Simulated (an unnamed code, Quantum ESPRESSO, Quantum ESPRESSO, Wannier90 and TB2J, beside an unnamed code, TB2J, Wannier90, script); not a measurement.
## TlCrTe2: exchange couplings from Wannier functions

Aim: the exchange couplings of TlCrTe2 from a Wannier model by TB2J, checked against a sum over the plane-wave states themselves.

Main program and level: Quantum ESPRESSO, Wannier90 and TB2J, beside the unnamed code; PBE, plane waves, collinear spins.

This account leaves out most program logs.

In doubt: couplings from runs with rigid moments are approximate, which would bear on exchange couplings and what follows from them.

## Step 1: The structure

Symmetry: P-3m1, No. 164, trigonal system. The conventional cell has a = 4.110 Å, b = 4.110 Å, c = 7.949 Å, α = 90.00°, β = 90.00°, γ = 120.00°. Cr has 6 Te at 2.78 Å nearest. Tl has 6 Te at 3.46 Å nearest. Nearest to Te lie 3 Cr at 2.78 Å and 3 Tl at 3.46 Å. Farther neighbours and most contacts between anions are not listed.

The cell is taken from the Materials Project. The cell comes from a database of computed structures and need not be a phase that has been made.

## Step 2: Collinear state

Isotropic couplings come from the two spin channels of a collinear state, so this run has no spin–orbit coupling. It also sets the energy scale for the windows.

Starting order: parallel moments.

scf.in

```
&control
  calculation = 'scf', prefix = 'w', outdir = './tmp', pseudo_dir = './pseudo'
/
&system
  ibrav = 0, nat = 4, ntyp = 3
  ecutwfc = 80
  occupations = 'smearing', smearing = 'fd', degauss = 0.003675
  nbnd = 40
  nspin = 2
  starting_magnetization(1) = 0.321
/
&electrons
  conv_thr = 1e-09, mixing_beta = 0.1, mixing_mode = 'TF', electron_maxstep = 100
/
CELL_PARAMETERS angstrom
 4.10983299 0.00000000 0.00000000
 -2.05491650 3.55921978 0.00000000
 0.00000000 0.00000000 7.94888338
ATOMIC_SPECIES
 Cr 1.0 Cr.upf
 Tl 1.0 Tl.upf
 Te 1.0 Te.upf
ATOMIC_POSITIONS crystal
 Cr 0.00000000 0.00000000 0.50000000
 Tl 0.00000000 0.00000000 0.00000000
 Te 0.66666667 0.33333333 0.68330262
 Te 0.33333333 0.66666667 0.31669738
K_POINTS automatic
 6 6 3 0 0 0
```

Started as:

```bash
$ OMP_NUM_THREADS=1 mpirun -n 2 pw.x -nk 2 -in scf.in > scf.out
```

Numbers from this step:

```yaml
fermi_energy: 9.755 eV
magnetization: 3.06 μB
absolute_magnetization: 3.9 μB
```

Spin moment in the sphere by atom:

| atom | spin moment in the sphere (μB) |
| --- | --- |
| Cr1 | 3.16 |
| Tl2 | -0.01 |
| Te3 | -0.12 |
| Te4 | -0.12 |

The run ends ferromagnetic, in the typed pattern.

## Step 3: Non-self-consistent run

This interface needs every point of a uniform mesh, without symmetry, and many empty states for the outer window.

nscf.in

```
&control
  calculation = 'nscf', prefix = 'w', outdir = './tmp', pseudo_dir = './pseudo', verbosity = 'low'
/
&system
  ibrav = 0, nat = 4, ntyp = 3
  ecutwfc = 80
  occupations = 'smearing', smearing = 'fd', degauss = 0.003675
  nbnd = 50
  nspin = 2
  starting_magnetization(1) = 0.321
  nosym = .true., noinv = .true.
/
&electrons
  conv_thr = 1e-09, mixing_beta = 0.1, mixing_mode = 'TF', electron_maxstep = 100, diago_full_acc = .true.
/
CELL_PARAMETERS angstrom
 4.10983299 0.00000000 0.00000000
 -2.05491650 3.55921978 0.00000000
 0.00000000 0.00000000 7.94888338
ATOMIC_SPECIES
 Cr 1.0 Cr.upf
 Tl 1.0 Tl.upf
 Te 1.0 Te.upf
ATOMIC_POSITIONS crystal
 Cr 0.00000000 0.00000000 0.50000000
 Tl 0.00000000 0.00000000 0.00000000
 Te 0.66666667 0.33333333 0.68330262
 Te 0.33333333 0.66666667 0.31669738
K_POINTS crystal
48
 0.0000000000 0.0000000000 0.0000000000 0.02083333
 0.0000000000 0.0000000000 0.3333333333 0.02083333
 0.0000000000 0.0000000000 0.6666666667 0.02083333
 ... (the rest of the uniform mesh)
```

Started as:

```bash
$ OMP_NUM_THREADS=1 mpirun -n 2 pw.x -nk 2 -in nscf.in > nscf.out
```

## Step 4: The interface to Wannier90, spin up

Overlaps and projections are written for Wannier90; the same call with spin_component = 'down' serves the other channel.

pw2wan.in

```
&inputpp
  outdir = './tmp', prefix = 'w', seedname = 'w_up'
  write_mmn = .true., write_amn = .true., spin_component = 'up'
/
```

Started as:

```bash
$ OMP_NUM_THREADS=1 mpirun -n 2 pw2wannier90.x -in pw2wan.in > pw2wannier90_up.out
```

## Step 5: Wannier90, spin up

The subspace is chosen for smoothness across the zone with the frozen states kept; with no localisation steps the functions are the projections of the trial orbitals on that subspace.

w_up.win

```
num_wann = 23
num_bands = 36
exclude_bands = 1-14
dis_win_max = 20.68
dis_froz_max = 12.76
dis_num_iter = 200
dis_conv_tol = 1e-7
dis_mix_ratio = 0.8
num_iter = 0
conv_tol = 1e-6
conv_window = 4
num_print_cycles = 50
guiding_centres = true
write_hr = true
write_xyz = true
begin projections
f=0.000000,0.000000,0.500000:s;d
f=0.000000,0.000000,0.000000:s;p;d
f=0.666667,0.333333,0.683303:s;p
f=0.333333,0.666667,0.316697:s;p
end projections
begin unit_cell_cart
ang
 4.10983299 0.00000000 0.00000000
 -2.05491650 3.55921978 0.00000000
 0.00000000 0.00000000 7.94888338
end unit_cell_cart
begin atoms_frac
Cr 0.00000000 0.00000000 0.50000000
Tl 0.00000000 0.00000000 0.00000000
Te 0.66666667 0.33333333 0.68330262
Te 0.33333333 0.66666667 0.31669738
end atoms_frac
mp_grid = 4 4 3
begin kpoints
 0.0000000000 0.0000000000 0.0000000000
 0.0000000000 0.0000000000 0.3333333333
 0.0000000000 0.0000000000 0.6666666667
 ... (the rest of the uniform mesh)
end kpoints
```

Started as:

```bash
$ OMP_NUM_THREADS=1 mpirun -n 2 wannier90.x w_up > wannier90_up.out
```

This step gave:

```
gauge-invariant spread : 29.87 Å²
diagonal spread        : 0.01324 Å²
off-diagonal spread    : 12.94 Å²
total spread           : 42.83 Å²
```

Interpolated by postw90 (geninterp) along a path through the zone, the model misses the run's bands near the Fermi energy by 45 meV r.m.s. (189 meV at most).

## Step 6: Wannier90, spin down

w_dn.win is the same file as w_up.win; the overlaps are those of the other spin channel.

Started as:

```bash
$ OMP_NUM_THREADS=1 mpirun -n 2 wannier90.x w_dn > wannier90_dn.out
```

Hardware: 2 MPI ranks.

This step gave:

- gauge-invariant spread: 31.20 Å²
- diagonal spread: 0.01392 Å²
- off-diagonal spread: 13.28 Å²
- total spread: 44.50 Å²

Interpolated by postw90 (geninterp) along a path through the zone, the model misses the run's bands near the Fermi energy by 26 meV r.m.s. (104 meV at most).

## Step 7: Couplings by TB2J, mesh 5×5×3

TB2J builds Green's functions from the two spin models and rotates the on-site exchange splitting of each magnetic atom.

Started as:

```bash
$ OMP_NUM_THREADS=1 wann2J.py --posfile POSCAR --efermi 9.7553 --kmesh 5 5 3 --elements Cr --prefix_up w_up --prefix_down w_dn --emin -13.5 --nz 60 --rcut 8 --np 1 --output_path TB2J_results > tb2j.out
```

exchange.out, its first lines:

```text
==========================================================================================
Information:
Exchange parameters generated by TB2J 0.9.22
 Input from collinear Wannier90 data.
 Tight binding data from ./.
 Prefix of wannier function files:w_up and w_dn.
Warning: Please check if the noise level of Wannier function Hamiltonian to make sure it is much smaller than the exchange values.

Wannier90 WS interpolation: global ndegen Wigner-Seitz weights (scheme 1).

==========================================================================================
Cell (Angstrom):
4.10983299  0.00000000  0.00000000
-2.05491650  3.55921978  0.00000000
0.00000000  0.00000000  7.94888338

==========================================================================================
Atoms:
(Note: charge and magmoms only count the wannier functions.)
Atom number        x             y             z       w_charge  w_magmom
Cr1             0.00000000    0.00000000    3.97444169    5.6198    3.4910
Tl1             0.00000000    0.00000000    0.00000000   12.8170   -0.0079
Te1             2.05491652    1.18640658    5.43149284    6.2917   -0.2056
Te2            -0.00000002    2.37281320    2.51739054    6.2917   -0.2056
Total                                                    31.0201    3.0719

==========================================================================================
Orbitals used in decomposition:
The name of the orbitals for the decomposition:
Cr1 : ['orb_1', 'orb_2', 'orb_3', 'orb_4', 'orb_5', 'orb_6']

==========================================================================================
Exchange:
    i      j          R        J_iso(meV)          vector          distance(A)
----------------------------------------------------------------------------------------
   Cr1   Cr1   ( -1,  -1,   0)  5.1574   (-2.055, -3.559,  0.000)  4.110
J_iso:  5.1574
Combined J tensor (meV) [J = Jiso*I + DMI_antisymmetric + Jani_symmetric]:
[[5.157 0.    0.   ]
 [0.    5.157 0.   ]
 [0.    0.    5.157]]
----------------------------------------------------------------------------------------
   Cr1   Cr1   (  0,  -1,   0)  5.3873   ( 2.055, -3.559,  0.000)  4.110
J_iso:  5.3873
Combined J tensor (meV) [J = Jiso*I + DMI_antisymmetric + Jani_symmetric]:
[[5.387 0.    0.   ]
 [0.    5.387 0.   ]
 [0.    0.    5.387]]
----------------------------------------------------------------------------------------
   Cr1   Cr1   (  0,   1,   0)  5.3873   (-2.055,  3.559,  0.000)  4.110
J_iso:  5.3873
Combined J tensor (meV) [J = Jiso*I + DMI_antisymmetric + Jani_symmetric]:
[[5.387 0.    0.   ]
 [0.    5.387 0.   ]
 [0.    0.    5.387]]
----------------------------------------------------------------------------------------
   Cr1   Cr1   (  1,   1,   0)  5.1574   ( 2.055,  3.559,  0.000)  4.110
J_iso:  5.1574
Combined J tensor (meV) [J = Jiso*I + DMI_antisymmetric + Jani_symmetric]:
[[5.157 0.    0.   ]
```

## Step 8: Couplings by TB2J, mesh 7×7×3

A finer mesh tests the convergence of the sums.

Started as:

```bash
$ OMP_NUM_THREADS=1 wann2J.py --posfile POSCAR --efermi 9.7553 --kmesh 7 7 3 --elements Cr --prefix_up w_up --prefix_down w_dn --emin -13.5 --nz 60 --rcut 8 --np 1 --output_path TB2J_results > tb2j.out
```

From the coarser to the finer mesh the mean of the nearest shell goes from 5.31 to 6.34 meV, so these sums are not converged.

## Step 9: The force theorem without a model

The same theorem can be summed over the plane-wave states with the whole exchange field, which needs no model and serves as the reference.

input.yaml

```yaml
crystal:
  lattice:
    - [4.1098329924, 0.0, 0.0]
    - [-2.0549164962, 3.5592197767, 0.0]
    - [0.0, 0.0, 7.94888338]
  atoms:
    - { symbol: Cr, position: [0.0, 0.0, 0.5], spin: 3.0 }
    - { symbol: Tl, position: [0.0, 0.0, 0.0] }
    - { symbol: Te, position: [0.66666667, 0.33333333, 0.68330262] }
    - { symbol: Te, position: [0.33333333, 0.66666667, 0.31669738] }
magnetization:
  spin_polarized: true
kpoints:
  mp_grid: { grid: [6, 6, 3] }
scf:
  occupations: { method: fermi_dirac, width: 0.1 }
  max_iter: 120
hamiltonian:
  xc: pbe
output:
  eigenstates:
    nscf_kmesh: { grid: [7, 7, 4] }
    top_band: c88
    exchange_couplings: { magnetic: [{ species: Cr }], moments: rigid }
```

Started as:

```bash
$ dft run input.yaml --threads 2 --pin off --max-ram 5120MiB --backend cpu --events-out ev --progress --plain --runs-dir out
```

It took 28 s on 2 threads; peak memory 0.71 GiB.

Both sets by shell (meV; means, or a range where the pairs of a shell differ clearly):

| pair | distance (Å) | pairs | TB2J | without a model |
| --- | --- | --- | --- | --- |
| Cr-Cr | 4.110 | 6 | 6.34 | 6.88 |
| Cr-Cr | 7.118 | 6 | 0.105 to 0.132 | -0.0612 |

## Step 10: Results

```yaml
j_of_cr_cr_at_4p110_a_tb2j: 6.34 meV
j_of_cr_cr_at_4p110_a_without_a_model: 6.88 meV
r_m_s_difference_over_the_listed_pairs: 8.3 % of the reference
```

**Reading.** For the strongest shell of the reference, Cr-Cr at 4.110 Å, TB2J gives 6.34 meV and the sum without a model 6.88 meV; over all listed pairs the two differ by 8.3 % of the reference (r.m.s.). The two sets lie close, but the TB2J sum isn't converged in the mesh. TB2J takes the on-site part of the exchange splitting and leaves out spin-dependent hoppings, so its couplings hang on the Wannier functions. The reference is free of that choice, but its convergence in the mesh wasn't tested. Potentials (norm-conserving and PAW), meshes and smearings (0.05 and 0.1 eV) differ too, and the largest site moments are 3.16 and 3.11 μB. Both rotate rigid moments at a frozen potential, which can miss size and sign. The typed state was kept; it was not shown to be the lowest, and a real sample may order otherwise.

[Logs and program files are shortened in this print: banners, set-up blocks, solver, clock and traceback lines can be left out without a mark of their own.]

[Logs are printed without paths, hosts, clocks, repeated set-up lines and the standing remarks that a program may print on its own settings, such as how far it seeks lower states.]

[Hosts, paths, dates, database ids (printed as entryN), source tags and the programs' standing remarks are cut or masked in the printed files.]

[Where a cell is said to come from a database of computed structures, the database is the Materials Project.]

[Lattice constants of own cells that a recipe calls measured were typed without a cited source.]

[This study's Quantum ESPRESSO runs used version 7.5.]
